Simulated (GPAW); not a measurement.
# How ZnO (zincite) absorbs and reflects light

Wanted: where ZnO (zincite) starts to absorb, how strongly, and its refractive index.

Program: GPAW 26.7.0. Level of theory: DFT, PBE, plane-wave PAW (GPAW data sets), scalar-relativistic, RPA, optical limit. Results are calculated unless marked as measured.

## (1) Set-up

The structure is hexagonal, space group P6_3mc (No. 186). Conventional cell: a = 3.249 Å, b = 3.249 Å, c = 5.206 Å, α = 90.00°, β = 90.00°, γ = 120.00°. Zn has 4 O at 1.97 to 1.98 Å nearest. O has 4 Zn at 1.97 to 1.98 Å nearest. Farther neighbours and most contacts between anions are not listed.

Structure file:

```cif
data_structure
_symmetry_space_group_name_H-M 'P 1'
_symmetry_Int_Tables_number 1
_cell_length_a 3.2493
_cell_length_b 3.2493
_cell_length_c 5.2057
_cell_angle_alpha 90.000
_cell_angle_beta 90.000
_cell_angle_gamma 120.000
_cell_volume 47.60
loop_
_atom_site_label
_atom_site_type_symbol
_atom_site_fract_x
_atom_site_fract_y
_atom_site_fract_z
_atom_site_occupancy
Zn1 Zn 0.66667 0.33333 0.00000 1
Zn2 Zn 0.33333 0.66667 0.50000 1
O3 O 0.33333 0.66667 0.87901 1
O4 O 0.66667 0.33333 0.37901 1
```

## (2) Dielectric function, RPA

Transitions between filled and empty bands, summed over the zone, give the optical response, so mesh, band count and broadening shape it.

The induced potential is part of this response.

df.py

```python
from gpaw.response.df import DielectricFunction

df = DielectricFunction('full.gpw', frequencies={'type': 'nonlinear', 'domega0': 0.03, 'omega2': 8},
                        ecut=50,
                        eta=0.15,
                        nbands=42,
                        txt='df.txt')
for direction in ['x', 'z']:
    df.get_dielectric_function(xc='RPA', direction=direction, filename=f'df_{direction}.csv')
```

The run is started by

```bash
$ OMP_NUM_THREADS=1 python df.py
```

Numbers of over 12 decimals in the logs are rounded to 6 here.

Output:

```text
Using integrator: PointIntegrator
NonLinearFrequencyDescriptor(from 0.000 to 53.918 eV, 475 points)
Nonperiodic BCs:  [False False False]
Using integrator: PointIntegrator
NonLinearFrequencyDescriptor(from 0.000 to 53.918 eV, 475 points)
Nonperiodic BCs:  [False False False]

Calculating chi0 body with:
    Ground state adapter containing:
    Number of spins: 1
    Number of kpoints: 864
    Number of irreducible kpoints: 100
    Number of completely occupied states: 18
    Number of partially occupied states: 18

    Linear response parametrization:
    q_c: [0.0, 0.0, 0.0]
    Number of frequency points: 475
    Planewave cutoff: 50.0
    Number of bands: 42
    Number of planewaves: 37
    Broadening (eta): 0.15

Integrating chi0 body.

Symmetries of q_c:
    Direct symmetries (Uq -> q): 6
    Indirect symmetries (TUq -> q): 6
In total 12 allowed symmetries.

100 groups of equivalent kpoints. 88.425926% reduction.

Integral kind: spectral function

Calculating chi0 optical extensions with:
    Ground state adapter containing:
    Number of spins: 1
    Number of kpoints: 864
    Number of irreducible kpoints: 100
    Number of completely occupied states: 18
    Number of partially occupied states: 18

    Linear response parametrization:
    Number of frequency points: 475
    Planewave cutoff: 50.0
    Number of bands: 42
    Number of planewaves: 37
    Broadening (eta): 0.15
Integrating chi0 head and wings.

Symmetries of q_c:
    Direct symmetries (Uq -> q): 6
    Indirect symmetries (TUq -> q): 6
In total 12 allowed symmetries.

100 groups of equivalent kpoints. 88.425926% reduction.

Integral kind: spectral function wings
```

Wall time 16 s (1 thread of Intel Xeon Platinum 8488C (Sapphire Rapids), shared host); peak memory 0.26 GiB.

Read-outs, printed or worked out from the files:

* electronic dielectric constant ε∞, mean over x, y and z (by symmetry where fewer were run): 5.508
* main peak of Im epsilon, first axis: 10.58 eV

The Im ε has structure finer than the step of the table below, so its rows give means over 0.5 eV, whole bins alone (the curve runs from 0 to 14.0 eV). Peaks (eV: height): E ∥ x 0.78: 1.97, 1.42: 2.23, 1.91: 2.38, 3.55: 2.06, 4.70: 1.96, 6.99: 2.94, 10.59: 3.99; E ∥ z 1.45: 2.81, 4.65: 2.41, 6.07: 2.84, 6.99: 3.96, 8.33: 2.54, 10.81: 3.37, 12.02: 3.99.

Values under the direct gap are tails of Lorentzian lines. The Im ε by photon energy; means over each step:

```csv
photon energy (eV),E ∥ x,E ∥ z
0.5,0.714,0.467
1.0,1.17,1.27
1.5,1.73,1.94
2.0,1.83,1.68
2.5,1.63,1.97
3.0,1.54,1.49
3.5,1.72,1.98
4.0,1.38,1.38
4.5,1.75,1.99
5.0,1.63,1.68
5.5,1.86,1.72
6.0,2.38,2.58
6.5,2.51,2.35
7.0,2.67,3.42
7.5,2.25,2.26
8.0,2.01,2.18
8.5,2.01,2.39
9.0,2.12,2.37
9.5,2.71,2.33
10.0,3.51,2.08
10.5,3.87,2.81
11.0,3.50,3.06
11.5,2.99,2.87
12.0,3.17,3.73
12.5,2.96,3.67
13.0,2.90,3.61
13.5,2.90,3.53
```

Table of Re ε by photon energy:

| photon energy (eV) | E ∥ x | E ∥ z |
| --- | --- | --- |
| 0.0 | 5.51 | 5.50 |
| 0.5 | 5.93 | 5.84 |
| 1.0 | 4.70 | 4.82 |
| 1.5 | 4.33 | 4.30 |
| 2.0 | 3.64 | 4.36 |
| 2.5 | 4.20 | 4.35 |
| 3.0 | 3.41 | 3.45 |
| 3.5 | 3.95 | 4.05 |
| 4.0 | 3.48 | 3.16 |
| 4.5 | 3.77 | 4.02 |
| 5.0 | 3.34 | 3.56 |
| 5.5 | 3.67 | 3.76 |
| 6.0 | 3.58 | 3.72 |
| 6.5 | 3.24 | 3.70 |
| 7.0 | 2.75 | 2.69 |
| 7.5 | 2.59 | 2.15 |
| 8.0 | 2.67 | 2.76 |
| 8.5 | 2.79 | 2.29 |
| 9.0 | 3.04 | 2.42 |
| 9.5 | 3.28 | 2.09 |
| 10.0 | 2.97 | 2.40 |
| 10.5 | 2.09 | 2.94 |
| 11.0 | 1.16 | 1.81 |
| 11.5 | 1.11 | 2.16 |
| 12.0 | 0.938 | 1.85 |
| 12.5 | 0.958 | 1.07 |
| 13.0 | 0.533 | 0.426 |
| 13.5 | 0.549 | 0.395 |

Table of refractive index n and extinction k by photon energy:

| photon energy (eV) | n, E ∥ x | k, E ∥ x | n, E ∥ z | k, E ∥ z |
| --- | --- | --- | --- | --- |
| 0.0 | 2.35 | 0 | 2.35 | 0 |
| 0.5 | 2.44 | 0.103 | 2.42 | 0.0700 |
| 1.0 | 2.18 | 0.200 | 2.21 | 0.249 |
| 1.5 | 2.13 | 0.466 | 2.16 | 0.613 |
| 2.0 | 1.97 | 0.499 | 2.13 | 0.427 |
| 2.5 | 2.09 | 0.433 | 2.15 | 0.511 |
| 3.0 | 1.89 | 0.422 | 1.89 | 0.361 |
| 3.5 | 2.04 | 0.475 | 2.08 | 0.520 |
| 4.0 | 1.89 | 0.325 | 1.82 | 0.379 |
| 4.5 | 1.99 | 0.431 | 2.07 | 0.521 |
| 5.0 | 1.87 | 0.405 | 1.92 | 0.377 |
| 5.5 | 1.97 | 0.461 | 1.98 | 0.385 |
| 6.0 | 1.99 | 0.614 | 2.04 | 0.652 |
| 6.5 | 1.92 | 0.654 | 2.00 | 0.545 |
| 7.0 | 1.84 | 0.796 | 1.93 | 1.02 |
| 7.5 | 1.74 | 0.662 | 1.63 | 0.708 |
| 8.0 | 1.74 | 0.586 | 1.77 | 0.609 |
| 8.5 | 1.77 | 0.569 | 1.67 | 0.699 |
| 9.0 | 1.83 | 0.561 | 1.71 | 0.698 |
| 9.5 | 1.94 | 0.708 | 1.61 | 0.719 |
| 10.0 | 1.95 | 0.912 | 1.66 | 0.595 |
| 10.5 | 1.81 | 1.09 | 1.87 | 0.746 |
| 11.0 | 1.56 | 1.13 | 1.63 | 0.926 |
| 11.5 | 1.46 | 1.01 | 1.70 | 0.843 |
| 12.0 | 1.47 | 1.11 | 1.77 | 1.13 |
| 12.5 | 1.42 | 1.03 | 1.54 | 1.15 |
| 13.0 | 1.32 | 1.10 | 1.41 | 1.25 |
| 13.5 | 1.32 | 1.09 | 1.39 | 1.24 |

The loss function −Im 1/ε at q → 0 has structure finer than the step of the table below, so its rows give means over 0.5 eV, whole bins alone (the curve runs from 0 to 14.0 eV). Peaks (eV: height): E ∥ x 1.99: 0.117, 3.68: 0.131, 7.73: 0.220, 13.25: 0.351; E ∥ z 3.68: 0.142, 4.75: 0.158, 6.23: 0.167, 7.27: 0.270, 9.55: 0.239, 11.18: 0.250, 13.25: 0.292.

Values under the direct gap are tails of Lorentzian lines. Loss function −Im 1/ε at q → 0 against energy loss; means over each step:

```
energy loss (eV)   E ∥ x   E ∥ z
             0.5  0.0197  0.0128
             1.0  0.0455  0.0436
             1.5  0.0677  0.0755
             2.0  0.0931  0.0742
             2.5  0.0858  0.0985
             3.0   0.100  0.0956
             3.5   0.103   0.110
             4.0  0.0973   0.106
             4.5   0.104   0.106
             5.0   0.111   0.118
             5.5   0.106   0.102
             6.0   0.130   0.134
             6.5   0.153   0.134
             7.0   0.184   0.183
             7.5   0.204   0.240
             8.0   0.191   0.189
             8.5   0.175   0.214
             9.0   0.156   0.210
             9.5   0.152   0.235
            10.0   0.168   0.204
            10.5   0.203   0.178
            11.0   0.258   0.235
            11.5   0.291   0.223
            12.0   0.287   0.210
            12.5   0.313   0.248
            13.0   0.334   0.272
            13.5   0.336   0.281
```

The Im ε, E ∥ x has structure finer than the step of the table below, so its rows give means over 0.5 eV, whole bins alone (the curve runs from 0 to 14.0 eV). Peaks (eV: height): without local fields 0.78: 1.95, 1.42: 2.19, 1.91: 2.33, 2.55: 1.84, 3.55: 2.00, 6.99: 3.11, 10.52: 4.61; with local fields 0.78: 1.97, 1.42: 2.23, 1.91: 2.38, 3.55: 2.06, 4.70: 1.96, 6.99: 2.94, 10.59: 3.99.

Values under the direct gap are tails of Lorentzian lines. Table of Im ε, E ∥ x by photon energy; means over each step:

```csv
photon energy (eV),without local fields,with local fields
0.5,0.707,0.714
1.0,1.16,1.17
1.5,1.70,1.73
2.0,1.78,1.83
2.5,1.59,1.63
3.0,1.49,1.54
3.5,1.67,1.72
4.0,1.34,1.38
4.5,1.71,1.75
5.0,1.61,1.63
5.5,1.86,1.86
6.0,2.40,2.38
6.5,2.57,2.51
7.0,2.82,2.67
7.5,2.42,2.25
8.0,2.23,2.01
8.5,2.29,2.01
9.0,2.51,2.12
9.5,3.23,2.71
10.0,4.16,3.51
10.5,4.50,3.87
11.0,4.01,3.50
11.5,3.44,2.99
12.0,3.68,3.17
12.5,3.52,2.96
13.0,3.37,2.90
13.5,3.30,2.90
```

From ε follow the optical constants at some laser and lamp lines:

| wavelength (nm) | n x | k x | R (%) x | 1/α x | n z | k z | R (%) z | 1/α z |
| --- | --- | --- | --- | --- | --- | --- | --- | --- |
| 1550 | 2.26 | 0.421 | 16.4 | 293 nm | 2.43 | 0.355 | 18.2 | 347 nm |
| 800 | 2.10 | 0.407 | 14.0 | 156 nm | 2.05 | 0.540 | 14.5 | 118 nm |
| 633 | 2.02 | 0.545 | 14.2 | 92 nm | 2.16 | 0.429 | 15.1 | 117 nm |
| 405 | 1.88 | 0.375 | 10.9 | 86 nm | 1.93 | 0.318 | 11.1 | 101 nm |
| 365 | 2.05 | 0.377 | 13.2 | 77 nm | 2.07 | 0.434 | 13.8 | 67 nm |
| 248 | 1.87 | 0.406 | 11.0 | 49 nm | 1.92 | 0.377 | 11.5 | 52 nm |
| 193 | 1.91 | 0.641 | 14.0 | 24 nm | 1.92 | 0.520 | 12.7 | 30 nm |

Below the direct gap, k and the depth come from the tails of the Lorentzian lines, not from transitions.

Rows near the edge hang on the gap, which this functional as a rule makes too small, and phonon-assisted absorption is left out.

## (3) Summary of results

```json
{"electronic dielectric constant ε∞, mean over x, y and z (by symmetry where fewer were run) (RPA)": "5.51", "main peak of Im epsilon, first axis": "10.6 eV"}
```

In words: At this level (PBE, RPA) ZnO has a mean ε∞ = 5.51 and n = 2.26 at 1550 nm (E ∥ x), and Im ε peaks at 10.6 eV (E ∥ x). Local fields change the static value along x from 5.63 to 5.51 (-2 %). Distinct maxima of Im ε, read by a parabola through the highest points, lie at 10.58 eV (4.0), 11.94 eV (3.3), 12.67 eV (3.1) and 13.72 eV (3.1) for E ∥ x. The static values by axis are 5.51 (x), 5.50 (z). Excitons and phonon-assisted transitions are missing; PBE gaps are as a rule too small, which pulls the onset down and ε∞ up. The sum runs over mesh points, so small or evenly spaced maxima can still be ripples of the mesh. In this version of GPAW the matrix elements of the optical limit are incomplete, which can lower ε − 1 by up to a tenth where first-row anions or d states rule, and shift it by more in d metals.

[Machine, clock and banner lines and Python warnings are left out of the logs.]

[Logs are printed without paths, hosts, clocks, repeated set-up lines and the standing remarks that a program may print on its own settings, such as how far it seeks lower states.]

[Hosts, paths, dates, database ids (printed as entryN), source tags and the programs' standing remarks are cut or masked in the printed files.]
